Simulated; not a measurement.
# Magnetic state of EuSi2Rh2 from several starts, part 2 of 2

Wanted: the moments of EuSi2Rh2 and the energy of each order that was tried.

Plane-wave spin-polarised DFT; first run at PBEsol with U = 6 eV on Eu f; each input names its own settings.

So far, largest site moment (μB): step 2 (start 1: ferro +) 6.87; step 3 (start 2: antiferro q=(0,0,1/2) +−) 6.87.

In doubt: couplings from runs with rigid moments are approximate, which bears on exchange couplings and what follows from them.

### Step 4. Start 3: antiferro q=(0,1/2,0) +−

Level of this step: PBEsol with U = 6 eV on Eu f; plane-wave spin-polarised DFT, collinear, default PAW files, self-consistent single point.

A self-consistent run from these starting moments shows which magnetic state they lead to.

This order needs a doubled cell of 10 atoms.

This run holds the same structure in another cell (b 5.882 → 11.764 Å, c 11.764 → 5.882 Å).

The input, input.yaml:

```yaml
crystal:
  lattice:
    - [-2.0487436857, 2.0487436857, 5.1187180252]
    - [4.0974873714, -4.0974873714, 10.2374360504]
    - [2.0487436857, 2.0487436857, -5.1187180252]
  atoms:
    - { symbol: Eu, position: [0.0, 0.0, 0.0], spin: 7.0 }
    - { symbol: Eu, position: [0.0, 0.5, 0.0], spin: -7.0 }
    - { symbol: Si, position: [0.62977701, 0.314888505, 0.0] }
    - { symbol: Si, position: [0.62977701, 0.814888505, 0.0] }
    - { symbol: Si, position: [0.37022299, 0.185111495, 0.0] }
    - { symbol: Si, position: [0.37022299, 0.685111495, 0.0] }
    - { symbol: Rh, position: [0.75, 0.125, 0.5] }
    - { symbol: Rh, position: [0.75, 0.625, 0.5] }
    - { symbol: Rh, position: [0.25, 0.375, 0.5] }
    - { symbol: Rh, position: [0.25, 0.875, 0.5] }
magnetization:
  spin_polarized: true
kpoints:
  mp_grid: { grid: [14, 7, 14] }
hamiltonian:
  xc: pbesol
  hubbard:
    sites: [{ species: Eu, l: f, u_eff: 6.0 }]
    projectors: ortho-atomic
scf:
  occupations: { method: fermi_dirac, width: 0.1 }
  lower_state_search: "off"
checkpoint:
  write: ground.run
  compress: false
  write_wavefunctions: false
  write_every: 100000
```

The run is started by

```
$ dft run input.yaml --threads 4 --pin off --max-ram 8192MiB --backend cpu --events-out ev --progress --plain --runs-dir out
```

Numbers of over 12 decimals in the logs are rounded to 6 here.

Output:

```text
[...]
Crystal: 10 atoms, lattice volume = 171.880 Å³
Basis set: ecut = 420 eV, 3359 PW (Γ), FFT grids on a1+a3, a2+2a3, a3
Bands: 80, of which v1, the nominal top of the filled ones, is band 59 counted from 1 (58 counted from 0)
Symmetry: 4 space group operations
[...]
k-points: 372 of 1372
[...]
Starting moments: Σ|m| = 14 μB on 2 of 10 sites
[...]
Free energy (F): -45179.226408 eV
[...]
Internal energy: -45179.107711 eV  (E = F + TS)
E sigma→0 (E₀):  -45179.167060 eV
Entropy (-TS):   -0.118697 eV (-11.870 meV/atom)
Fermi energy:    14.847319 eV
[...]
Occupation matrices written to <dir>
[key lines of the parts left out:]
SCF converged after 14 iterations
Magnetization: 0.0000 μB (59.0000 up, 59.0000 down)
```

The job ended after 2.8 min (4 threads of Arm Neoverse V1, shared host; peak memory 6.4 GiB).

Site moment by atom:

```
atom  site moment (μB)
 Eu1              6.86
 Eu2             -6.86
 Si3              0.00
 Si4              0.00
 Si5              0.00
 Si6              0.00
 Rh7             -0.01
 Rh8              0.01
 Rh9              0.01
Rh10             -0.01
```

The run ends antiferromagnetic, with moments up to 6.86 μB, 1.02 meV an atom above the first run in free energy.

### Step 5. Order 4, typed as antiferro q=(1/2,1/2,1/2) +−

This order needs a doubled cell of 10 atoms.

This run holds the same structure in another cell (a 5.882 → 11.764 Å, b 11.764 → 10.237 Å, c 5.882 → 4.097 Å, α 139.2 → 90.0°, β 139.2 → 69.6°, γ 59.0 → 29.5°).

input.yaml, the sections that differ from step 4:

```yaml
crystal:
  lattice:
    - [-4.0974873714, 4.0974873714, 10.2374360504]
    - [0.0, 0.0, 10.2374360504]
    - [0.0, 4.0974873714, 0.0]
  atoms:
    - { symbol: Eu, position: [0.0, 0.0, 0.0], spin: 7.0 }
    - { symbol: Eu, position: [0.5, 0.0, 0.0], spin: -7.0 }
    - { symbol: Si, position: [0.0, 0.62977701, 0.0] }
    - { symbol: Si, position: [0.5, 0.62977701, 0.0] }
    - { symbol: Si, position: [0.0, 0.37022299, 0.0] }
    - { symbol: Si, position: [0.5, 0.37022299, 0.0] }
    - { symbol: Rh, position: [0.0, 0.25, 0.5] }
    - { symbol: Rh, position: [0.5, 0.25, 0.5] }
    - { symbol: Rh, position: [0.5, 0.75, 0.5] }
    - { symbol: Rh, position: [0.0, 0.75, 0.5] }
kpoints:
  mp_grid: { grid: [7, 14, 14] }
# magnetization, hamiltonian, scf, checkpoint: as in step 4
```

Output:

```text
[...]
Crystal: 10 atoms, lattice volume = 171.880 Å³
Basis set: ecut = 420 eV, 3347 PW (Γ), FFT grids on a1−a2−a3, a2, a3
Bands: 80, of which v1, the nominal top of the filled ones, is band 59 counted from 1 (58 counted from 0)
Symmetry: 16 space group operations
[...]
k-points: 144 of 1372
[...]
Starting moments: Σ|m| = 14 μB on 2 of 10 sites
[...]
Free energy (F): -45179.234001 eV
[...]
Internal energy: -45179.114213 eV  (E = F + TS)
E sigma→0 (E₀):  -45179.174107 eV
Entropy (-TS):   -0.119787 eV (-11.979 meV/atom)
Fermi energy:    14.840845 eV
[...]
Occupation matrices written to <dir>
[key lines of the parts left out:]
SCF converged after 14 iterations
Magnetization: 0.0000 μB (59.0000 up, 59.0000 down)
```

Elapsed: 68 s, on 4 threads; peak memory 2.9 GiB; 4.5 min of CPU time.

The run ends antiferromagnetic, with moments up to 6.86 μB, 0.264 meV an atom above the first run in free energy.

### Step 6. The states side by side

Lowest of the starts tried; no proof of the ground state. Ranking, by row:

| typed order | final state | order kept | energy over the lowest (meV an atom) | energy (meV a magnetic atom) | largest moment (μB) | net moment (μB a cell) | atoms |
| --- | --- | --- | --- | --- | --- | --- | --- |
| ferro + | ferromagnetic | yes | 0 | 0 | 6.875 | 7.085 | 5 |
| antiferro q=(1/2,1/2,1/2) +- | antiferromagnetic | yes | 0.264 | 1.318 | 6.864 | 0 | 10 |
| antiferro q=(0,0,1/2) +- | antiferromagnetic | yes | 0.304 | 1.52 | 6.867 | 0 | 10 |
| antiferro q=(0,1/2,0) +- | antiferromagnetic | yes | 1.023 | 5.114 | 6.865 | 0 | 10 |

### Step 7. Against a Heisenberg model

Couplings from a run on the lowest state (rigid moments), the nearest shells, then any above a tenth of the largest J:

```
 pair  distance (Å)  mean J (meV)  range within the shell (meV)
Eu–Eu          4.10         0.211                             0
Eu–Eu          5.79         0.354                             0
Eu–Eu          5.88        0.0801                             0
Eu–Eu          8.19       -0.0251                             0
Eu–Eu          8.26       -0.0517                             0
Eu–Eu          9.16        0.0146                             0
Eu–Eu         10.09      -0.00696                             0
Eu–Eu         10.24        0.0407                             0
```

With E = −Σ J e·e over ordered pairs, summed pair by pair out to 11.63 Å, the orders cost (meV a magnetic atom):

| typed order | self-consistent | from the couplings |
| --- | --- | --- |
| ferro + | 0.0 | 0.0 |
| antiferro q=(1/2,1/2,1/2) +- | 1.3 | 0.2 |
| antiferro q=(0,0,1/2) +- | 1.5 | 2.2 |
| antiferro q=(0,1/2,0) +- | 5.1 | 4.2 |

### Step 8. Summary of results

```
lowest state found                : ferromagnetic (typed ferro +)
largest site moment in that state : 6.87 μB
net moment a cell in that state   : 7.09 μB
next state                        : antiferromagnetic, 1.32 meV a magnetic atom higher
```

**Reading.** Of the runs that finished, the ferromagnetic state from the start «ferro +» lies lowest, with moments up to 6.87 μB, 1.3 meV a magnetic atom below the next, an antiferromagnetic state. The two lowest states lie so close that the mesh, the functional or spin–orbit coupling could swap them. The moments on Eu change by no more than 1 % between the orders, so they keep their size. The couplings rank the orders as the self-consistent runs do; the largest miss is 1.12 meV, on an order at 1.32 meV. These are free energies at a smearing of 0.1 eV; extrapolated to zero width the step to the next state is 1.77 meV a magnetic atom.

To bear in mind: Only free energies at a smearing of 0.1 eV are compared; with states at the Fermi level the differences shift at zero width. Only 4 distinct collinear end states were compared; further patterns, canted and longer-period orders are not in the ranking. The cell is a computed entry of a database, at its computed volume; whether it is the phase that this substance takes at low temperature was not checked, so the results belong to this structure alone. The program's own search for lower states was off in the run that this rests on. The 4f shell is half filled, so it carries no orbital moment to first order.

[Logs and program files are shortened in this print: banners, set-up blocks, solver, clock and traceback lines can be left out without a mark of their own.]

[Logs are printed without paths, hosts, clocks, repeated set-up lines and the standing remarks that a program may print on its own settings, such as how far it seeks lower states.]

[Hosts, paths, dates, database ids (printed as entryN), source tags and the programs' standing remarks are cut or masked in the printed files.]

[Where a cell is said to come from a database of computed structures, the database is the Materials Project.]
